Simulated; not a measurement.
# H_i (bond centre, by O) (0) in a 56-atom cell of Na2WO4 (Fd-3m), part 2 of 2

Aim: the structure, spin and electronic states of H_i (bond centre, by O) in Na2WO4 (Fd-3m) with charge 0. The model is a cell of 56 host atoms with 1 H put in.

Plane-wave PAW DFT, PBEsol; relaxation and single points of a defect supercell.

So far: The structure; Relaxation, PBEsol.

## 3. Single point

Level of this step: plane-wave PAW DFT, PBEsol; single point of a neutral defect supercell on the structure relaxed with PBEsol.

The relaxed structure is kept and the sampling changed to a 2×2×2 shifted mesh. This run also reports how far each state near the gap is spread, and the spin density at the nuclei.

The sampling is now a 2×2×2 shifted mesh.

Input file q0_M1.point/input.yaml:

```yaml
crystal:
  checkpoint: "../q0_M1.relax.run"
  host: checkpoint
basis:
  ecutwfc: 420
  xc_grid: 2
hamiltonian:
  xc: pbesol
kpoints:
  mp_grid: { grid: [2, 2, 2], shift: [0.5, 0.5, 0.5] }
magnetization:
  spin_polarized: true
  initial_magnetization: 1
  spin_locking: { lock_magnetization: hard }
scf:
  occupations: { method: fermi_dirac, width: 0.01 }
  max_iter: 100
output:
  forces: true
  eigenvalues: true
  charged_corrections:
    epsilon: 2.87
    static_epsilon: 6.09
    defect_position: [0.442943, 0.442943, 0.442943]
  eigenstates: { localisation: true }
  populations: true
  efg: {}
checkpoint:
  read: "../q0_M1.relax.run"
  write: "../q0_M1.point.run"
  compress: false
  write_wavefunctions: false
  write_every: 100000
```

Command:

```bash
> dft run input.yaml --threads 4 --pin off --max-ram 7536MiB --backend cpu --events-out ev --progress --plain --runs-dir out
```

Numbers of over 12 decimals in the logs are rounded to 6 here.

Log:

```text
[...]
crystal.checkpoint: the structure is that of <dir>, a `relax` run, at its step 17: its result, under pbesol at a charge of 0 e; 57 atoms read, 0 with a starting moment; crystal.structure_sha256 for this input is
W: output.efg is read without spin–orbit coupling, which moves field gradients at and beside such atoms by some per cent and up to a factor of two; PAW files take it under magnetization.noncollinear and magnetization.spin_orbit
[...]
Crystal: 57 atoms, lattice volume = 755.835 Å³
Basis set: ecut = 420 eV, 14771 PW (Γ), exchange–correlation on 128×128×128 points (8 copies of the dense FFT grid, shifted against one another)
Bands: 282, of which v1, the nominal top of the filled ones, is band 225 counted from 1 (224 counted from 0)
Symmetry: 1 space group operations
[...]
k-points: 4 of 8 (time reversal used)
[...]
Stability of the state it starts from, as read at its close in the collinear treatment: not read negative (Ritz values of 1 − χ₀K, real part plus size of imaginary part, from 1.1 to 1.1, by its mixing steps under no symmetry); [...]
Starting moments: Σ|m| = 1 μB on 57 of 57 sites; this step starts from the density that it was given
[...]
iter 1 solved again at ethr=5.17e-7 eV; its pass at ethr=3.10e-3 eV (dr2=2.32e-3 eV) is discarded
[...]
SCF iter   7: F=-123666.969423 eV  HF=-123666.969423 eV  |F-HF|=1.16e-10  |Δ(HF+E_count)|=   3.11e-9  Δρ=3.28e-7 (↑3.28e-7 ↓3.20e-7)  dr2=2.35e-9  dr2_m=1.99e-10  M=1.000 μB ∫|m|=1.098 μB  ethr=5.93e-12  ⟨swp⟩=3.1  Hψ=4584  notcnv=0
SCF 1 converged in 7 iterations: F = -123666.969423 eV  dr2 = 2.35e-9
[...]
SCF converged after 7 iterations
[...]
Magnetization: 1.0000 μB (225.0000 up, 224.0000 down)
Absolute magnetization: 1.1005 μB (∫|ρ↑−ρ↓|, with the PAW one-centre terms)
[...]
Per-site moments (μB) at R_I (Å): [(0.000214704, 0.965179), (8.369408035981832e-5, 0.979447), (2.4500264132393518e-5, 0.948110), [... 54 left out ...]
Free energy (F): -123666.969423 eV
[...]
Internal energy: -123666.969423 eV  (E = F + TS)
E sigma→0 (E₀):  -123666.969423 eV
Fermi energy:    8.665740 (↑ 8.842638, ↓ 6.857180) eV
[...]
--- Forces (eV/Å), atoms counted from 1 ---
  atom   1  Na    -0.00171613    -0.00126288     0.00036602
  atom   2  Na    -0.00084063    -0.00004580    -0.00018141
  [... 2 atoms left out ...]
  atom   5  Na     0.00200294    -0.00037310     0.00055318
  [... 3 atoms left out ...]
  atom   9  Na    -0.00283676    -0.00081796     0.00137239
  [... 14 atoms left out ...]
  atom  24  W      0.01846725     0.01359688     0.00080877
  [... 6 atoms left out ...]
  atom  31  O      0.00935375    -0.00472284     0.00273883
  [... 10 atoms left out ...]
  atom  42  O      0.00069063    -0.01274429    -0.00318933
  [... 4 atoms left out ...]
  atom  47  O     -0.01002235     0.00280991    -0.00464863
  [... 4 atoms left out ...]
  atom  52  O     -0.00549072    -0.00851039     0.00044330
  atom  53  O     -0.00462912    -0.00080669     0.00293197
  [... 3 atoms left out ...]
  atom  57  H      0.00281974     0.00377637     0.00437123
  max |Σ_I F_I| component: 1.52e-4 eV/Å
--- PAW observables at the nuclei: V_zz in 10²¹ V/m², potentials from the cell's mean, atoms counted from 1 ---
  atom   1  Na V_zz =    +1.105915   η = 0.4847   by run symmetry: allowed
            electrostatic potential = -979.633361 V   contact ρ = 5875.982380 e/Å³   contact ρ_s (e/Å³): all electrons +0.009156, valence +0.008966
  [... 6 lines on atoms farther from the defect left out ...]
  atom   5  Na V_zz =    +0.959017   η = 0.0858   by run symmetry: allowed
[...]
atom   9  Na V_zz =    +0.723459   η = 0.6263   by run symmetry: allowed
[...]
atom  24  W  V_zz =   +29.201774   η = 0.7623   by run symmetry: allowed
[...]
atom  31  O  V_zz =    +2.088308   η = 0.8841   by run symmetry: allowed
[...]
atom  42  O  V_zz =    -1.948155   η = 0.5973   by run symmetry: allowed
[...]
atom  47  O  V_zz =    +2.492147   η = 0.7908   by run symmetry: allowed
[...]
atom  52  O  V_zz =    +3.477176   η = 0.8843   by run symmetry: allowed
[...]
atom  53  O  V_zz =    +8.509941   η = 0.8159   by run symmetry: allowed
[...]
atom  57  H  V_zz =    +2.931635   η = 0.1272   by run symmetry: allowed
[...]
--- Band table (eV; the first three rows and the last of 8) ---
[...]
[... further k-points left out ...]
--- Löwdin populations: 57 sites ---
  site symbol       q [e]    m [muB]
     0     Na      8.2625     0.0032
     1     Na      8.2621     0.0004
  [... 2 atoms left out ...]
     4     Na      8.2657     0.0016
  [... 3 atoms left out ...]
     8     Na      8.2565     0.0022
  [... 14 atoms left out ...]
    23      W     12.4827     0.6888
  [... 6 atoms left out ...]
    30      O      6.7387     0.0024
  [... 10 atoms left out ...]
    41      O      6.7486    -0.0019
  [... 4 atoms left out ...]
    46      O      6.7356    -0.0139
  [... 4 atoms left out ...]
    51      O      6.7915     0.1390
    52      O      6.7521     0.0164
  [... 3 atoms left out ...]
    56      H      0.6717     0.0233
  spilling = 0.004665 (of n_electrons = 449.000000)
```

Elapsed: 1.7 min, on 4 threads of Arm Neoverse V2, shared host; peak memory 4.3 GiB; 6.6 min of CPU time.

In the SCF lines HF is the Harris–Foulkes energy and dr2 the Hartree energy of the density residual, in eV; the loop may stop once dr2 is under the threshold and the program's other checks hold. Hψ counts applications of the Hamiltonian.

Under PBEsol at a 2×2×2 shifted mesh the largest force component on this structure is 0.02 eV/Å.

From eigenstates.tsv, first k-point; energies on the run's zero. The participation number counts the atoms that a state is spread over, of 57; bands count from 0.

| spin | band | energy (eV) | occupation | participation | largest share on | share |
| --- | --- | --- | --- | --- | --- | --- |
| down | 218 | 4.263 | 1.00 | 21.8 | O40 | 0.09 |
| down | 219 | 4.301 | 1.00 | 22.4 | O26 | 0.07 |
| down | 220 | 4.324 | 1.00 | 20.4 | O32 | 0.11 |
| down | 221 | 4.330 | 1.00 | 24.2 | O36 | 0.08 |
| down | 222 | 4.580 | 1.00 | 3.4 | O52 | 0.51 |
| down | 223 | 4.606 | 1.00 | 3.2 | O52 | 0.54 |
| down | 224 | 9.109 | 0.00 | 4.8 | W24 | 0.43 |
| down | 225 | 9.591 | 0.00 | 6.9 | W19 | 0.35 |
| down | 226 | 9.601 | 0.00 | 7.4 | W19 | 0.33 |
| down | 227 | 9.646 | 0.00 | 12.6 | W22 | 0.18 |
| down | 228 | 9.668 | 0.00 | 16.1 | W17 | 0.15 |
| up | 219 | 4.296 | 1.00 | 22.9 | O50 | 0.07 |
| up | 220 | 4.309 | 1.00 | 20.3 | O32 | 0.11 |
| up | 221 | 4.326 | 1.00 | 24.1 | O36 | 0.07 |
| up | 222 | 4.423 | 1.00 | 7.0 | O52 | 0.33 |
| up | 223 | 4.545 | 1.00 | 3.4 | O52 | 0.51 |
| up | 224 | 8.234 | 1.00 | 3.6 | W24 | 0.49 |
| up | 225 | 9.458 | 0.00 | 3.9 | W24 | 0.47 |
| up | 226 | 9.564 | 0.00 | 5.9 | W19 | 0.38 |
| up | 227 | 9.597 | 0.00 | 7.8 | W19 | 0.32 |
| up | 228 | 9.642 | 0.00 | 12.6 | W22 | 0.18 |
| up | 229 | 9.668 | 0.00 | 15.8 | W17 | 0.15 |

Under PBEsol at the first k-point of a 2×2×2 shifted mesh, the highest filled state is spin up, spread over 4 of 57 atoms, and the lowest empty one, 0.88 eV above it, is spin down, spread over 5 of 57 atoms.

Valence electrons by atom (Löwdin), nearest atoms first, with the excess over far atoms of the same element, which can also hold differences between inequivalent host sites (the log counts sites from 0):

| atom | distance from the centre (Å) | electrons | excess |
| --- | --- | --- | --- |
| O53 | 0.89 | 6.752 | 0.018 |
| W24 | 1.11 | 12.483 | 0.213 |
| H57 | 1.57 | 0.672 | - |
| O52 | 2.17 | 6.792 | 0.057 |
| O47 | 2.42 | 6.736 | 0.001 |
| O42 | 2.44 | 6.749 | 0.014 |
| Na1 | 3.00 | 8.263 | -0.002 |
| Na5 | 3.04 | 8.266 | 0.001 |

The largest moments in the atoms' spheres: W24 0.22, O52 0.10, O47 -0.02, H57 0.01, O29 0.01, O42 -0.01 μB.

Isotropic hyperfine couplings from the contact spin densities (Fermi contact term with core polarisation, no dipolar part), the largest:

| atom | isotope | distance from the centre (Å) | contact spin density (e/Å³) | A (MHz) |
| --- | --- | --- | --- | --- |
| W24 | 183W | 1.11 | 14.9 | 416.9 |
| O53 | 17O | 0.89 | 1.06 | -95.4 |
| H57 | 1H | 1.57 | 0.0857 | 56.8 |
| Na16 | 23Na | 3.66 | 0.108 | 18.9 |
| O52 | 17O | 2.17 | 0.205 | -18.4 |
| O31 | 17O | 3.25 | 0.183 | -16.4 |
| O29 | 17O | 3.37 | 0.109 | -9.8 |
| W17 | 183W | 3.68 | 0.313 | 8.7 |
| O25 | 17O | 3.36 | 0.0942 | -8.5 |
| Na9 | 23Na | 3.26 | 0.0454 | 8.0 |

From the caveats of place-levels on the PBEsol run of this state at a 2×2×2 shifted mesh, each cut to its opening words:

- charge 0 (1 μB): its displacements don't fall off away from the defect: farther atoms stand 0.032 Å off the host's places

## 4. Outcome

* charge: 0
* total moment: 1.00 μB, locked in the input
* energy gained in the first finished relaxation of this state as set up: 22.60 eV, from the start as set up
* largest displacement from the places given at the start: 1.58 Å
* neighbours of H57: O 1.00, O 1.74, Na 2.14, O 2.35, W 2.42, W 2.69 Å
* highest filled state at the first k-point: spin up, spread over 4 of 57 atoms
* lowest empty state at the first k-point: 0.88 eV above it, spin down, spread over 5 of 57 atoms
* largest contact hyperfine coupling: 417 MHz (183W, W24)

In words: At charge 0 the cell relaxes by 22.60 eV from its start (a figure that depends in part on that start) in its first finished relaxation; after the last one (PBEsol) atoms stand up to 1.58 Å from the places given at the start; at the first k-point the highest filled state is spread over 4 of 57 atoms and the lowest empty one lies 0.88 eV above it. place-levels (PBEsol) holds charge 0 at 1 μB, and puts (+1/0) at 3.77 eV and (0/−1) at 4.33 eV above the valence top, with a gap of 4.98 eV. The energy fell by 22.603 eV from the randomly displaced start; against the sites as typed, H57 ends farthest off, by 1.58 Å, once the mean shift is taken out. H57 ends 1.57 Å from where it was put, so the defect's name tells the start alone. Keep in mind: PBEsol makes the gap too small and tends to spread out bound carriers; spin–orbit coupling, which can matter with heavy atoms, is left out.

[Logs are printed without paths, hosts, clocks, repeated set-up lines and the standing remarks that a program may print on its own settings, such as how far it seeks lower states.]

[Hosts, paths, dates, database ids (printed as entryN), source tags and the programs' standing remarks are cut or masked in the printed files.]

[A defect's name tells the site on which it was built; relaxed atoms can leave that site.]

[For some hosts the program warned that the k-mesh of the response run may be too coarse for force constants and the static dielectric constant; such warnings are not shown here.]
